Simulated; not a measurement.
# Te_F (0) in a 80-atom cell of BaLiF3 (Pm-3m), part 3 of 3

How does the lattice of BaLiF3 (Pm-3m) respond to Te_F at charge 0, and which states lie at the filling edge? The model is a cell of 80 host atoms with 1 F taken out and 1 Te put in.

Plane-wave PAW DFT, PBEsol; relaxation and single points of a defect supercell.

So far. Step 3 (Single point): Under PBEsol at one point at (¼, ¼, ¼), the highest filled state is spin down, spread over 3 of 80 atoms, and the lowest empty one, 0.47 eV above it, is spin down, spread over 3 of 80 atoms.

### Step 4. A variation

Level of this step: plane-wave PAW DFT, PBEsol; relaxation of a defect supercell at fixed charge, one choice changed.

The first relaxation is repeated from another random start, with a change in its input.

The input, q0_M1.try2/input.yaml:

```yaml
crystal:
  lattice:
    - [0.0, 7.91722089, 7.91722089]
    - [7.91722089, 0.0, 7.91722089]
    - [7.91722089, 7.91722089, 0.0]
  atoms:
    - { symbol: Ba, position: [0.0, 0.0, 0.0] }
    - { symbol: Ba, position: [0.25, 0.25, 0.25] }
[... 5 atom lines left out ...]
    - { symbol: F, position: [0.25, 0.25, 0.0] }
[... 5 atom lines left out ...]
    - { symbol: Li, position: [0.375, 0.375, 0.875] }
[... 25 atom lines left out ...]
    - { symbol: F, position: [0.25, 0.5, 0.75] }
    - { symbol: Ba, position: [0.5, 0.0, 0.0] }
[... 7 atom lines left out ...]
    - { symbol: F, position: [0.5, 0.25, 0.0] }
[... 3 atom lines left out ...]
    - { symbol: Li, position: [0.625, 0.125, 0.625] }
[... 1 atom line left out ...]
    - { symbol: Te, position: [0.5, 0.25, 0.75] }
[... 1 atom line left out ...]
    - { symbol: F, position: [0.5, 0.0, 0.75] }
    - { symbol: F, position: [0.75, 0.25, 0.5] }
[... 1 atom line left out ...]
    - { symbol: F, position: [0.75, 0.0, 0.75] }
[... 10 atom lines left out ...]
    - { symbol: Ba, position: [0.5, 0.5, 0.5] }
[... 5 atom lines left out ...]
    - { symbol: F, position: [0.5, 0.5, 0.75] }
[... 2 atom lines left out ...]
    - { symbol: F, position: [0.75, 0.5, 0.75] }
  host:
    repeats: [2, 2, 2]
    atoms:
      - { symbol: Ba, position: [0.0, 0.0, 0.0] }
      - { symbol: Ba, position: [0.5, 0.5, 0.5] }
      # ... 8 more atoms of the perfect host
basis:
  ecutwfc: 420
  xc_grid: 2
hamiltonian:
  xc: pbesol
kpoints:
  mp_grid: { grid: [1, 1, 1], shift: [0.25, 0.25, 0.25] }
magnetization:
  spin_polarized: true
  initial_magnetization: 1
  spin_locking: { lock_magnetization: hard }
scf:
  occupations: { method: gaussian, width: 0.3 }
  max_iter: 60
output:
  forces: true
  charged_corrections:
    epsilon: 2.69
    static_epsilon: 15.66
    defect_position: [0.5, 0.25, 0.75]
relax:
  f_tol: 0.02
  max_steps: 40
  random_displacement: { amplitude: 0.05, seed: 5798 }
```

Started as:

```
dft run input.yaml --threads 4 --pin off --max-ram 6594MiB --backend cpu --events-out ev --progress --plain --runs-dir out
```

Numbers of over 12 decimals in the logs are rounded to 6 here.

The program printed:

```text
[...]
Crystal: 80 atoms, lattice volume = 992.541 Å³
Basis set: ecut = 420 eV, 19579 PW (Γ), exchange–correlation on 150×150×150 points (8 copies of the dense FFT grid, shifted against one another)
Bands: 357, of which v1, the nominal top of the filled ones, is band 277 counted from 1 (276 counted from 0)
Symmetry: 1 space group operations
k-points: 1
[...]
Starting moments: Σ|m| = 1 μB on 80 of 80 sites
[...]
SCF iter   1: F=—  HF=-141786.969015 eV  |F-HF|=—  |Δ(HF+E_count)|=         —  Δρ=8.41e-2 (↑8.23e-2 ↓8.41e-2)  dr2=3.68e2  dr2_m=5.51e-2  M=1.000 μB ∫|m|=1.022 μB  β_m=0.30  ethr=3.10e-3  ⟨swp⟩=16.5  Hψ=5019  notcnv=0
[...]
spin=Collinear: Kerker preconditioning applied to the charge; magnetization (m = ρ↑ − ρ↓) channel mixes plain (no charge-response kernel on spin).
SCF iter   2: F=—  HF=-141735.347555 eV  |F-HF|=—  |Δ(HF+E_count)|=    5.16e1  Δρ=3.06e-2 (↑2.94e-2 ↓3.06e-2)  dr2=9.49e1  dr2_m=2.39e-2  M=1.000 μB ∫|m|=1.033 μB  β_m=0.39  ethr=3.10e-3  ⟨swp⟩=3.0  Hψ=1398  notcnv=0  defer=145
[...]
SCF iter  12: F=-141707.045510 eV  HF=-141707.045512 eV  |F-HF|=2.29e-6  |Δ(HF+E_count)|=   1.16e-5  Δρ=1.05e-5 (↑1.04e-5 ↓1.05e-5)  dr2=3.90e-6  dr2_m=1.49e-8  M=1.000 μB ∫|m|=1.020 μB  ethr=1.81e-9  ⟨swp⟩=3.0  Hψ=2347  notcnv=0
SCF 1 converged in 12 iterations: F = -141707.045510 eV  dr2 = 3.90e-6
[...]
[... 7 atoms left out ...]
  atom  49  F     -0.00832509    -0.00842891     0.00055628
  [... 2 atoms left out ...]
  atom  52  Ba     0.01380506     0.00883504     0.00596438
  atom  53  Li     0.00357886     0.00839737     0.00221738
  [... 1 atom left out ...]
  atom  55  Te    -0.00016808     0.00103014     0.00081058
  [... 2 atoms left out ...]
  atom  58  F     -0.00469750    -0.00533770     0.00436145
  [... 1 atom left out ...]
  atom  60  F     -0.01161413     0.01094483    -0.00190105
  [... 16 atoms left out ...]
  atom  77  F     -0.00034514     0.00038970    -0.00140964
  [... 3 atoms left out ...]
  max |Σ_I F_I| component: 7.09e-6 eV/Å
--- Band table (eV) ---
[...]
--- Relaxed structure (6 steps of the walk, 6 accepted, 0 SCFs on fresh bases) ---
  F+E_penalty+E_count = -141712.43987439 eV   max|allowed force component| = 1.388e-2 eV/Å
  atoms:
    - { symbol: Ba, position: [6.159332992270328e-5, -0.002913, 0.002888] }
    - { symbol: Ba, position: [0.247032, 0.252274, 0.253423] }
[...]
- { symbol: F, position: [0.233487, 0.266516, 0.015857] }
[...]
- { symbol: Li, position: [0.346088, 0.404842, 0.904827] }
[...]
- { symbol: Ba, position: [0.500245, -0.023723, 0.023071] }
[...]
- { symbol: F, position: [0.482775, 0.267057, 0.017544] }
    [... 2 atoms left out ...]
    - { symbol: Ba, position: [0.774053, 0.249631, 0.749259] }
    - { symbol: Li, position: [0.653736, 0.095421, 0.594660] }
    [... 1 atom left out ...]
    - { symbol: Te, position: [0.499934, 0.250079, 0.749793] }
    [... 2 atoms left out ...]
    - { symbol: F, position: [0.766412, 0.233670, 0.483613] }
    [... 1 atom left out ...]
    - { symbol: F, position: [0.765867, -0.015949, 0.733837] }
    [... 16 atoms left out ...]
    - { symbol: F, position: [0.482994, 0.517570, 0.766409] }
    [... 3 atoms left out ...]
[key lines of the parts left out:]
SCF converged after 7 iterations
Magnetization: 1.0000 μB (277.0000 up, 276.0000 down)
Free energy (F): -141712.439874 eV
Fermi energy:    8.825409 (↑ 10.211371, ↓ 8.819178) eV
```

The job ended after 3.9 min (4 threads of Arm Neoverse V2, shared host; peak memory 3.7 GiB; 15 min of CPU time).

The run converged with other settings, drawn as a test and not checked for convergence; the results below rest on the first set.

What was changed: wide smearing.

Its energy stands 0.038 eV below that of the sound run, in free energy, which holds the smearing's entropy term.

From the caveats of place-levels on the PBEsol run of this state at one point at (¼, ¼, ¼), each cut to its opening words:

- charge 0 (1 μB): its alignment with the host at atomic sites is doubtful: the mean over the far sites moves by +0.0670 eV from their farther parts to their nearer, more than [...]
- charge 0 (1 μB): its displacements don't fall off away from the defect: farther atoms stand 0.063 Å off the host's places
- charge 0 (1 μB): flagged: stability check not made

### Step 5. What came out

```json
{
 "charge": "0",
 "total moment": "1.00 μB, locked in the input",
 "energy gained in the first finished relaxation of this state as set up": "5.31 eV, from the randomly displaced start",
 "largest displacement from the ideal sites": "0.48 Å",
 "neighbours of Te55": "Li 2.46, Li 2.46, F 2.97, F 2.97, F 2.98, F 2.98, F 2.99, F 2.99, F 3.00, F 3.00 Å",
 "move of Te55 off its site": "0.00 Å",
 "highest filled state at the first k-point": "spin down, spread over 3 of 80 atoms",
 "lowest empty state at the first k-point": "0.47 eV above it, spin down, spread over 3 of 80 atoms",
 "largest contact hyperfine coupling": "226 MHz (125Te, Te55)"
}
```

What this shows: At charge 0 the cell relaxes by 5.31 eV from its start (a figure that depends in part on that start) in its first finished relaxation; after the last one (PBEsol) atoms stand up to 0.48 Å from the ideal sites; at the first k-point the highest filled state is spread over 3 of 80 atoms and the lowest empty one lies 0.47 eV above it. place-levels (PBEsol) holds charge 0 at 1 μB, and puts (0/−1) at 4.05 eV above the valence top, with a gap of 6.60 eV. The energy fell by 5.311 eV from the randomly displaced start; against the sites as typed, Li53 ends farthest off, by 0.48 Å, once the mean shift is taken out. Keep in mind: one k-point off the zone centre stands for the whole zone; PBEsol makes the gap too small and tends to spread out bound carriers; spin–orbit coupling, which can matter with heavy atoms, is left out.

[Logs are printed without paths, hosts, clocks, repeated set-up lines and the standing remarks that a program may print on its own settings, such as how far it seeks lower states.]

[Hosts, paths, dates, database ids (printed as entryN), source tags and the programs' standing remarks are cut or masked in the printed files.]

[A defect's name tells the site on which it was built; relaxed atoms can leave that site.]

[For some hosts the program warned that the k-mesh of the response run may be too coarse for force constants and the static dielectric constant; such warnings are not shown here.]
